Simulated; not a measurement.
# Ca_B-H (0) in a 216-atom cell of BN (F-43m)

Aim: the structure, spin and electronic states of Ca_B-H in BN (F-43m) with charge 0. The model is a cell of 216 host atoms with 1 Ca put on a site of the host and 1 H added.

Calculated with an electronic-structure code; plane-wave PAW DFT, LDA; relaxation and single points of a defect supercell.

### Step 1. The structure

The cell holds 217 atoms: 107 B, 108 N, 1 Ca and 1 H. Its edges and angles: a = 10.742 Å, b = 10.742 Å, c = 10.742 Å, α = 90.0°, β = 90.0°, γ = 90.0°. It derives from BN (space group F-43m). Nearest the centre at fractional (0.500, 0.500, 0.667): Ca116 at 0.00 Å, N109 at 1.55 Å, N112 at 1.55 Å, N118 at 1.55 Å, N119 at 1.55 Å, B209 at 2.53 Å, B178 at 2.53 Å, B131 at 2.53 Å.

Known beforehand: the electronic dielectric constant, 4.61, and the static one, 6.79, computed on the host (DFPT, PBEsol, on the LDA cell), and a cell off the functional's own equilibrium shifts the ionic part.

The cell's shortest repeat is 10.7 Å.

### Step 2. Relaxing the atoms, LDA

Random displacements of about 0.05 Å break the site symmetry at the start, so that the relaxation can reach a distorted minimum if there is one. Forces are taken at the zone centre alone.

q0.relax_smeared/input.yaml reads:

```yaml
crystal:
  lattice:
    - [10.7416844, 0.0, 0.0]
    - [0.0, 0.0, -10.7416844]
    - [0.0, 10.7416844, 0.0]
  atoms:
    - { symbol: B, position: [0.0, 0.0, 0.0] }
    - { symbol: B, position: [0.0, 0.16666667, 0.16666667] }
    - { symbol: B, position: [0.16666667, 0.0, 0.16666667] }
    - { symbol: B, position: [0.16666667, 0.16666667, 0.0] }
    - { symbol: "N", position: [0.08333333, 0.08333333, 0.25] }
    - { symbol: "N", position: [0.08333333, 0.25, 0.08333333] }
    - { symbol: "N", position: [0.25, 0.08333333, 0.08333333] }
    - { symbol: "N", position: [0.25, 0.25, 0.25] }
    - { symbol: B, position: [0.0, 0.0, 0.33333333] }
    - { symbol: B, position: [0.0, 0.16666667, 0.5] }
    - { symbol: B, position: [0.16666667, 0.0, 0.5] }
    - { symbol: B, position: [0.16666667, 0.16666667, 0.33333333] }
    - { symbol: "N", position: [0.08333333, 0.08333333, 0.58333333] }
    - { symbol: "N", position: [0.08333333, 0.25, 0.41666667] }
    - { symbol: "N", position: [0.25, 0.08333333, 0.41666667] }
    - { symbol: "N", position: [0.25, 0.25, 0.58333333] }
    - { symbol: B, position: [0.0, 0.0, 0.66666667] }
    - { symbol: B, position: [0.0, 0.16666667, 0.83333333] }
    - { symbol: B, position: [0.16666667, 0.0, 0.83333333] }
    - { symbol: B, position: [0.16666667, 0.16666667, 0.66666667] }
    - { symbol: "N", position: [0.08333333, 0.08333333, 0.91666667] }
    - { symbol: "N", position: [0.08333333, 0.25, 0.75] }
    - { symbol: "N", position: [0.25, 0.08333333, 0.75] }
    - { symbol: "N", position: [0.25, 0.25, 0.91666667] }
    - { symbol: B, position: [0.0, 0.33333333, 0.0] }
    - { symbol: B, position: [0.0, 0.5, 0.16666667] }
    - { symbol: B, position: [0.16666667, 0.33333333, 0.16666667] }
    - { symbol: B, position: [0.16666667, 0.5, 0.0] }
    - { symbol: "N", position: [0.08333333, 0.41666667, 0.25] }
    - { symbol: "N", position: [0.08333333, 0.58333333, 0.08333333] }
    - { symbol: "N", position: [0.25, 0.41666667, 0.08333333] }
    - { symbol: "N", position: [0.25, 0.58333333, 0.25] }
    - { symbol: B, position: [0.0, 0.33333333, 0.33333333] }
    - { symbol: B, position: [0.0, 0.5, 0.5] }
    - { symbol: B, position: [0.16666667, 0.33333333, 0.5] }
    - { symbol: B, position: [0.16666667, 0.5, 0.33333333] }
    - { symbol: "N", position: [0.08333333, 0.41666667, 0.58333333] }
    - { symbol: "N", position: [0.08333333, 0.58333333, 0.41666667] }
    - { symbol: "N", position: [0.25, 0.41666667, 0.41666667] }
    - { symbol: "N", position: [0.25, 0.58333333, 0.58333333] }
    - { symbol: B, position: [0.0, 0.33333333, 0.66666667] }
    - { symbol: B, position: [0.0, 0.5, 0.83333333] }
    - { symbol: B, position: [0.16666667, 0.33333333, 0.83333333] }
    - { symbol: B, position: [0.16666667, 0.5, 0.66666667] }
    - { symbol: "N", position: [0.08333333, 0.41666667, 0.91666667] }
    - { symbol: "N", position: [0.08333333, 0.58333333, 0.75] }
    - { symbol: "N", position: [0.25, 0.41666667, 0.75] }
    - { symbol: "N", position: [0.25, 0.58333333, 0.91666667] }
    - { symbol: B, position: [0.0, 0.66666667, 0.0] }
    - { symbol: B, position: [0.0, 0.83333333, 0.16666667] }
    - { symbol: B, position: [0.16666667, 0.66666667, 0.16666667] }
    - { symbol: B, position: [0.16666667, 0.83333333, 0.0] }
    - { symbol: "N", position: [0.08333333, 0.75, 0.25] }
    - { symbol: "N", position: [0.08333333, 0.91666667, 0.08333333] }
    - { symbol: "N", position: [0.25, 0.75, 0.08333333] }
    - { symbol: "N", position: [0.25, 0.91666667, 0.25] }
    - { symbol: B, position: [0.0, 0.66666667, 0.33333333] }
    - { symbol: B, position: [0.0, 0.83333333, 0.5] }
    - { symbol: B, position: [0.16666667, 0.66666667, 0.5] }
    - { symbol: B, position: [0.16666667, 0.83333333, 0.33333333] }
    - { symbol: "N", position: [0.08333333, 0.75, 0.58333333] }
    - { symbol: "N", position: [0.08333333, 0.91666667, 0.41666667] }
    - { symbol: "N", position: [0.25, 0.75, 0.41666667] }
    - { symbol: "N", position: [0.25, 0.91666667, 0.58333333] }
    - { symbol: B, position: [0.0, 0.66666667, 0.66666667] }
    - { symbol: B, position: [0.0, 0.83333333, 0.83333333] }
    - { symbol: B, position: [0.16666667, 0.66666667, 0.83333333] }
    - { symbol: B, position: [0.16666667, 0.83333333, 0.66666667] }
    - { symbol: "N", position: [0.08333333, 0.75, 0.91666667] }
    - { symbol: "N", position: [0.08333333, 0.91666667, 0.75] }
    - { symbol: "N", position: [0.25, 0.75, 0.75] }
    - { symbol: "N", position: [0.25, 0.91666667, 0.91666667] }
    - { symbol: B, position: [0.33333333, 0.0, 0.0] }
    - { symbol: B, position: [0.33333333, 0.16666667, 0.16666667] }
    - { symbol: B, position: [0.5, 0.0, 0.16666667] }
    - { symbol: B, position: [0.5, 0.16666667, 0.0] }
    - { symbol: "N", position: [0.41666667, 0.08333333, 0.25] }
    - { symbol: "N", position: [0.41666667, 0.25, 0.08333333] }
    - { symbol: "N", position: [0.58333333, 0.08333333, 0.08333333] }
    - { symbol: "N", position: [0.58333333, 0.25, 0.25] }
    - { symbol: B, position: [0.33333333, 0.0, 0.33333333] }
    - { symbol: B, position: [0.33333333, 0.16666667, 0.5] }
    - { symbol: B, position: [0.5, 0.0, 0.5] }
    - { symbol: B, position: [0.5, 0.16666667, 0.33333333] }
    - { symbol: "N", position: [0.41666667, 0.08333333, 0.58333333] }
    - { symbol: "N", position: [0.41666667, 0.25, 0.41666667] }
    - { symbol: "N", position: [0.58333333, 0.08333333, 0.41666667] }
    - { symbol: "N", position: [0.58333333, 0.25, 0.58333333] }
    - { symbol: B, position: [0.33333333, 0.0, 0.66666667] }
    - { symbol: B, position: [0.33333333, 0.16666667, 0.83333333] }
    - { symbol: B, position: [0.5, 0.0, 0.83333333] }
    - { symbol: B, position: [0.5, 0.16666667, 0.66666667] }
    - { symbol: "N", position: [0.41666667, 0.08333333, 0.91666667] }
    - { symbol: "N", position: [0.41666667, 0.25, 0.75] }
    - { symbol: "N", position: [0.58333333, 0.08333333, 0.75] }
    - { symbol: "N", position: [0.58333333, 0.25, 0.91666667] }
    - { symbol: B, position: [0.33333333, 0.33333333, 0.0] }
    - { symbol: B, position: [0.33333333, 0.5, 0.16666667] }
    - { symbol: B, position: [0.5, 0.33333333, 0.16666667] }
    - { symbol: B, position: [0.5, 0.5, 0.0] }
    - { symbol: "N", position: [0.41666667, 0.41666667, 0.25] }
    - { symbol: "N", position: [0.41666667, 0.58333333, 0.08333333] }
    - { symbol: "N", position: [0.58333333, 0.41666667, 0.08333333] }
    - { symbol: "N", position: [0.58333333, 0.58333333, 0.25] }
    - { symbol: B, position: [0.33333333, 0.33333333, 0.33333333] }
    - { symbol: B, position: [0.33333333, 0.5, 0.5] }
    - { symbol: B, position: [0.5, 0.33333333, 0.5] }
    - { symbol: B, position: [0.5, 0.5, 0.33333333] }
    - { symbol: "N", position: [0.41666667, 0.41666667, 0.58333333] }
    - { symbol: "N", position: [0.41666667, 0.58333333, 0.41666667] }
    - { symbol: "N", position: [0.58333333, 0.41666667, 0.41666667] }
    - { symbol: "N", position: [0.58333333, 0.58333333, 0.58333333] }
    - { symbol: B, position: [0.33333333, 0.33333333, 0.66666667] }
    - { symbol: B, position: [0.33333333, 0.5, 0.83333333] }
    - { symbol: B, position: [0.5, 0.33333333, 0.83333333] }
    - { symbol: Ca, position: [0.5, 0.5, 0.66666667] }
    - { symbol: "N", position: [0.41666667, 0.41666667, 0.91666667] }
    - { symbol: "N", position: [0.41666667, 0.58333333, 0.75] }
    - { symbol: "N", position: [0.58333333, 0.41666667, 0.75] }
    - { symbol: "N", position: [0.58333333, 0.58333333, 0.91666667] }
    - { symbol: B, position: [0.33333333, 0.66666667, 0.0] }
    - { symbol: B, position: [0.33333333, 0.83333333, 0.16666667] }
    - { symbol: B, position: [0.5, 0.66666667, 0.16666667] }
    - { symbol: B, position: [0.5, 0.83333333, 0.0] }
    - { symbol: "N", position: [0.41666667, 0.75, 0.25] }
    - { symbol: "N", position: [0.41666667, 0.91666667, 0.08333333] }
    - { symbol: "N", position: [0.58333333, 0.75, 0.08333333] }
    - { symbol: "N", position: [0.58333333, 0.91666667, 0.25] }
    - { symbol: B, position: [0.33333333, 0.66666667, 0.33333333] }
    - { symbol: B, position: [0.33333333, 0.83333333, 0.5] }
    - { symbol: B, position: [0.5, 0.66666667, 0.5] }
    - { symbol: B, position: [0.5, 0.83333333, 0.33333333] }
    - { symbol: "N", position: [0.41666667, 0.75, 0.58333333] }
    - { symbol: "N", position: [0.41666667, 0.91666667, 0.41666667] }
    - { symbol: "N", position: [0.58333333, 0.75, 0.41666667] }
    - { symbol: "N", position: [0.58333333, 0.91666667, 0.58333333] }
    - { symbol: B, position: [0.33333333, 0.66666667, 0.66666667] }
    - { symbol: B, position: [0.33333333, 0.83333333, 0.83333333] }
    - { symbol: B, position: [0.5, 0.66666667, 0.83333333] }
    - { symbol: B, position: [0.5, 0.83333333, 0.66666667] }
    - { symbol: "N", position: [0.41666667, 0.75, 0.91666667] }
    - { symbol: "N", position: [0.41666667, 0.91666667, 0.75] }
    - { symbol: "N", position: [0.58333333, 0.75, 0.75] }
    - { symbol: "N", position: [0.58333333, 0.91666667, 0.91666667] }
    - { symbol: B, position: [0.66666667, 0.0, 0.0] }
    - { symbol: B, position: [0.66666667, 0.16666667, 0.16666667] }
    - { symbol: B, position: [0.83333333, 0.0, 0.16666667] }
    - { symbol: B, position: [0.83333333, 0.16666667, 0.0] }
    - { symbol: "N", position: [0.75, 0.08333333, 0.25] }
    - { symbol: "N", position: [0.75, 0.25, 0.08333333] }
    - { symbol: "N", position: [0.91666667, 0.08333333, 0.08333333] }
    - { symbol: "N", position: [0.91666667, 0.25, 0.25] }
    - { symbol: B, position: [0.66666667, 0.0, 0.33333333] }
    - { symbol: B, position: [0.66666667, 0.16666667, 0.5] }
    - { symbol: B, position: [0.83333333, 0.0, 0.5] }
    - { symbol: B, position: [0.83333333, 0.16666667, 0.33333333] }
    - { symbol: "N", position: [0.75, 0.08333333, 0.58333333] }
    - { symbol: "N", position: [0.75, 0.25, 0.41666667] }
    - { symbol: "N", position: [0.91666667, 0.08333333, 0.41666667] }
    - { symbol: "N", position: [0.91666667, 0.25, 0.58333333] }
    - { symbol: B, position: [0.66666667, 0.0, 0.66666667] }
    - { symbol: B, position: [0.66666667, 0.16666667, 0.83333333] }
    - { symbol: B, position: [0.83333333, 0.0, 0.83333333] }
    - { symbol: B, position: [0.83333333, 0.16666667, 0.66666667] }
    - { symbol: "N", position: [0.75, 0.08333333, 0.91666667] }
    - { symbol: "N", position: [0.75, 0.25, 0.75] }
    - { symbol: "N", position: [0.91666667, 0.08333333, 0.75] }
    - { symbol: "N", position: [0.91666667, 0.25, 0.91666667] }
    - { symbol: B, position: [0.66666667, 0.33333333, 0.0] }
    - { symbol: B, position: [0.66666667, 0.5, 0.16666667] }
    - { symbol: B, position: [0.83333333, 0.33333333, 0.16666667] }
    - { symbol: B, position: [0.83333333, 0.5, 0.0] }
    - { symbol: "N", position: [0.75, 0.41666667, 0.25] }
    - { symbol: "N", position: [0.75, 0.58333333, 0.08333333] }
    - { symbol: "N", position: [0.91666667, 0.41666667, 0.08333333] }
    - { symbol: "N", position: [0.91666667, 0.58333333, 0.25] }
    - { symbol: B, position: [0.66666667, 0.33333333, 0.33333333] }
    - { symbol: B, position: [0.66666667, 0.5, 0.5] }
    - { symbol: B, position: [0.83333333, 0.33333333, 0.5] }
    - { symbol: B, position: [0.83333333, 0.5, 0.33333333] }
    - { symbol: "N", position: [0.75, 0.41666667, 0.58333333] }
    - { symbol: "N", position: [0.75, 0.58333333, 0.41666667] }
    - { symbol: "N", position: [0.91666667, 0.41666667, 0.41666667] }
    - { symbol: "N", position: [0.91666667, 0.58333333, 0.58333333] }
    - { symbol: B, position: [0.66666667, 0.33333333, 0.66666667] }
    - { symbol: B, position: [0.66666667, 0.5, 0.83333333] }
    - { symbol: B, position: [0.83333333, 0.33333333, 0.83333333] }
    - { symbol: B, position: [0.83333333, 0.5, 0.66666667] }
    - { symbol: "N", position: [0.75, 0.41666667, 0.91666667] }
    - { symbol: "N", position: [0.75, 0.58333333, 0.75] }
    - { symbol: "N", position: [0.91666667, 0.41666667, 0.75] }
    - { symbol: "N", position: [0.91666667, 0.58333333, 0.91666667] }
    - { symbol: B, position: [0.66666667, 0.66666667, 0.0] }
    - { symbol: B, position: [0.66666667, 0.83333333, 0.16666667] }
    - { symbol: B, position: [0.83333333, 0.66666667, 0.16666667] }
    - { symbol: B, position: [0.83333333, 0.83333333, 0.0] }
    - { symbol: "N", position: [0.75, 0.75, 0.25] }
    - { symbol: "N", position: [0.75, 0.91666667, 0.08333333] }
    - { symbol: "N", position: [0.91666667, 0.75, 0.08333333] }
    - { symbol: "N", position: [0.91666667, 0.91666667, 0.25] }
    - { symbol: B, position: [0.66666667, 0.66666667, 0.33333333] }
    - { symbol: B, position: [0.66666667, 0.83333333, 0.5] }
    - { symbol: B, position: [0.83333333, 0.66666667, 0.5] }
    - { symbol: B, position: [0.83333333, 0.83333333, 0.33333333] }
    - { symbol: "N", position: [0.75, 0.75, 0.58333333] }
    - { symbol: "N", position: [0.75, 0.91666667, 0.41666667] }
    - { symbol: "N", position: [0.91666667, 0.75, 0.41666667] }
    - { symbol: "N", position: [0.91666667, 0.91666667, 0.58333333] }
    - { symbol: B, position: [0.66666667, 0.66666667, 0.66666667] }
    - { symbol: B, position: [0.66666667, 0.83333333, 0.83333333] }
    - { symbol: B, position: [0.83333333, 0.66666667, 0.83333333] }
    - { symbol: B, position: [0.83333333, 0.83333333, 0.66666667] }
    - { symbol: "N", position: [0.75, 0.75, 0.91666667] }
    - { symbol: "N", position: [0.75, 0.91666667, 0.75] }
    - { symbol: "N", position: [0.91666667, 0.75, 0.75] }
    - { symbol: "N", position: [0.91666667, 0.91666667, 0.91666667] }
    - { symbol: H, position: [0.361693, 0.361693, 0.52836] }
  host:
    repeats: [3, 3, 3]
    atoms:
      - { symbol: B, position: [0.0, 0.0, 0.0] }
      - { symbol: B, position: [0.0, 0.5, 0.5] }
      # ... 6 more atoms of the perfect host
basis:
  ecutwfc: 420
  xc_grid: 2
hamiltonian:
  xc: lda
kpoints:
  mp_grid: { grid: [1, 1, 1] }
scf:
  occupations: { method: fermi_dirac, width: 0.01 }
  max_iter: 80
output:
  forces: true
  charged_corrections:
    epsilon: 4.61
    static_epsilon: 6.79
    defect_position: [0.5, 0.5, 0.666667]
relax:
  f_tol: 0.01
  max_steps: 80
  random_displacement: { amplitude: 0.05, seed: 5081 }
checkpoint:
  write: "../q0.relax_smeared.run"
  compress: false
  write_wavefunctions: true
  write_every: 100000
```

The run is started by

```sh
dft run input.yaml --threads 8 --pin off --max-ram 14131MiB --backend cpu --events-out ev --progress --plain --runs-dir out
```

Numbers of over 12 decimals in the logs are rounded to 6 here.

Log:

```text
[... repeated set-up lines and file paths are left out, and long positions are rounded to six places ...]
Engine: dft, aarch64-unknown-linux-gnu
Pseudopotentials: kind: paw
Pseudopotential: B, paw, valence charge 3, recommended cutoff 420 eV (normal), B.paw
Pseudopotential: N, paw, valence charge 5, recommended cutoff 420 eV (normal), N.paw
Pseudopotential: Ca, paw, valence charge 10, recommended cutoff 420 eV (normal), Ca.paw
Pseudopotential: H, paw, valence charge 1, recommended cutoff 420 eV (normal), H.paw
Functional definition: SPW92
  exchange = slater_x
  correlation = pw_c
Crystal: 217 atoms, lattice volume = 1239.416 Å³
Basis set: ecut = 420 eV, 24207 PW (Γ), exchange–correlation on 144×144×144 points (8 copies of the dense FFT grid, shifted against one another)
Bands: 653, of which v1, the nominal top of the filled ones, is band 436 counted from 1 (435 counted from 0)
Symmetry: 1 space group operations
k-points: 1
Non-local potential: B, projectors of the file, l = 0: 2, l = 1: 2, l = 2: 1
Non-local potential: N, projectors of the file, l = 0: 2, l = 1: 2, l = 2: 1
Non-local potential: Ca, projectors of the file, l = 0: 3, l = 1: 2, l = 2: 2
Non-local potential: H, projectors of the file, l = 0: 2, l = 1: 1
PAW form: soft (Blöchl's): semilocal exchange-correlation on the pseudo side does not see the compensation charge
PAW frozen core: B, regenerated for the run's functional, and the local potential with it (the file was generated under x = pbe(κ = 0.804, μ = 0.219515), c = pbe(β = 0.066725))
PAW frozen core: N, regenerated for the run's functional, and the local potential with it (the file was generated under x = pbe(κ = 0.804, μ = 0.219515), c = pbe(β = 0.066725))
PAW frozen core: Ca, regenerated for the run's functional, and the local potential with it (the file was generated under x = pbe(κ = 0.804, μ = 0.219515), c = pbe(β = 0.066725))
PAW one-centre angular grid: B, 110 points (default); XC on 64 Gauss nodes
PAW one-centre angular grid: N, 110 points (default); XC on 64 Gauss nodes
PAW one-centre angular grid: Ca, 110 points (default); XC on 64 Gauss nodes
PAW one-centre angular grid: H, 110 points (default); XC on 64 Gauss nodes
Initial density: superposition of atomic densities (neutral atoms: chi_scale 0, normalization atom), corrected by the library's trained network
Initial wavefunctions: pseudopotential atomic-orbital guess
Functional: x = slater, c = lda
SCF iter   1: F=—  HF=-58456.420811 eV  |F-HF|=—  |Δ(HF+E_count)|=         —  Δρ=1.39e-2  dr2=3.74e0  ethr=1.77e-3  ⟨swp⟩=6.0  Hψ=2671  notcnv=0  defer=204
[...]
SCF converged after 4 iterations
Free energy (F): -58485.096776 eV
Harris-Foulkes:  -58485.096776 eV  (|F-HF|=1.49e-9)
Internal energy: -58485.096776 eV  (E = F + TS)
E sigma→0 (E₀):  -58485.096776 eV
Fermi energy:    13.934876 eV
--- Per-component energies (eV) ---
  E_band       = 2998.839875
  E_kinetic    = 20501.566289
  E_local      = -19244.919153  (includes V_loc(G=0)·N_el)
  E_nonlocal   = 6418.249576
  E_hartree    = 5356.437446
  E_xc         = -10174.605525
  E_vxc        = -12708.043667  (∫ρ·V_xc dr)
  E_paw        = -21437.374760  (= ΣΔE_a)
  E_vpaw       = -2680.897496  (= ΣTr[D̂ρ^β])
  E_aug_tail   = 0.009225  (compensation charges beyond the density's cutoff)
  E_ewald      = -39918.292065
  E_core_change = 13.832191  (= ΣΔE_core)
  E_smearing   = -0.000000  (= −TS)
  E_closure    = -0.000000  (closes the sum)
  Σ components = -58485.096776   (vs F -58485.096776, Δ=0.00e0)
--- Forces (eV/Å), atoms counted from 1 ---
  atom   1  B     -0.00000429     0.00002094     0.00003243
  atom   2  B     -0.00005215    -0.00005268     0.00008914
  [... 104 atoms left out ...]
  atom 107  B      0.00240460    -0.00018778     0.00012169
  [... 1 atom left out ...]
  atom 109  N      0.00158078     0.00117046    -0.00189452
  [... 2 atoms left out ...]
  atom 112  N     -0.00037270    -0.00045917     0.00010345
  [... 3 atoms left out ...]
  atom 116  Ca     0.00013703     0.00002433     0.00006390
  [... 1 atom left out ...]
  atom 118  N     -0.00042254    -0.00033458     0.00016704
  atom 119  N     -0.00031561    -0.00024078     0.00048588
  [... 11 atoms left out ...]
  atom 131  B      0.00014809    -0.00044143    -0.00056143
  [... 46 atoms left out ...]
  atom 178  B      0.00060498    -0.00047420    -0.00003613
  [... 6 atoms left out ...]
  atom 185  B      0.00051291     0.00013738     0.00037315
  [... 23 atoms left out ...]
  atom 209  B      0.00056458     0.00013158    -0.00053682
  [... 8 atoms left out ...]
  max |Σ_I F_I| component: 2.57e-5 eV/Å
--- Band table (eV) ---
  k-point 0: bands = ["-24.7417", "-9.2610", "-8.7653", "-8.0994", [... 645 left out ...] "23.9730", "23.9730", "23.9775", "23.9775"]
--- Relaxed structure (7 steps of the walk, 7 accepted, 0 SCFs on fresh bases) ---
  F+E_penalty+E_count = -58485.09677566 eV   max|allowed force component| = 2.542e-3 eV/Å
  atoms:
    - { symbol: B, position: [-0.000109, 0.000199, 0.000436] }
    - { symbol: B, position: [-0.000123, 0.166737, 0.166745] }
[...]
- { symbol: B, position: [0.502980, 0.326153, 0.492713] }
    [... 1 atom left out ...]
    - { symbol: N, position: [0.388605, 0.388912, 0.555473] }
[...]
- { symbol: N, position: [0.602979, 0.603285, 0.565438] }
[...]
- { symbol: Ca, position: [0.493064, 0.493372, 0.659932] }
    [... 1 atom left out ...]
    - { symbol: N, position: [0.398570, 0.603286, 0.769846] }
    - { symbol: N, position: [0.602979, 0.398878, 0.769845] }
[...]
- { symbol: B, position: [0.504983, 0.672014, 0.497100] }
    [... 46 atoms left out ...]
    - { symbol: B, position: [0.671707, 0.505291, 0.497099] }
    [... 6 atoms left out ...]
    - { symbol: B, position: [0.671707, 0.330539, 0.671850] }
    [... 23 atoms left out ...]
    - { symbol: B, position: [0.670782, 0.671090, 0.663901] }
    [... 8 atoms left out ...]
```

It took 75 s on 8 threads of Arm Neoverse V2, shared host; peak memory 2.5 GiB.

(Continued in part 2 of 3.)

[Logs are printed without paths, hosts, clocks, repeated set-up lines and the standing remarks that a program may print on its own settings, such as how far it seeks lower states.]

[Hosts, paths, dates, database ids (printed as entryN), source tags and the programs' standing remarks are cut or masked in the printed files.]

[A defect's name tells the site on which it was built; relaxed atoms can leave that site.]

[For some hosts the program warned that the k-mesh of the response run may be too coarse for force constants and the static dielectric constant; such warnings are not shown here.]
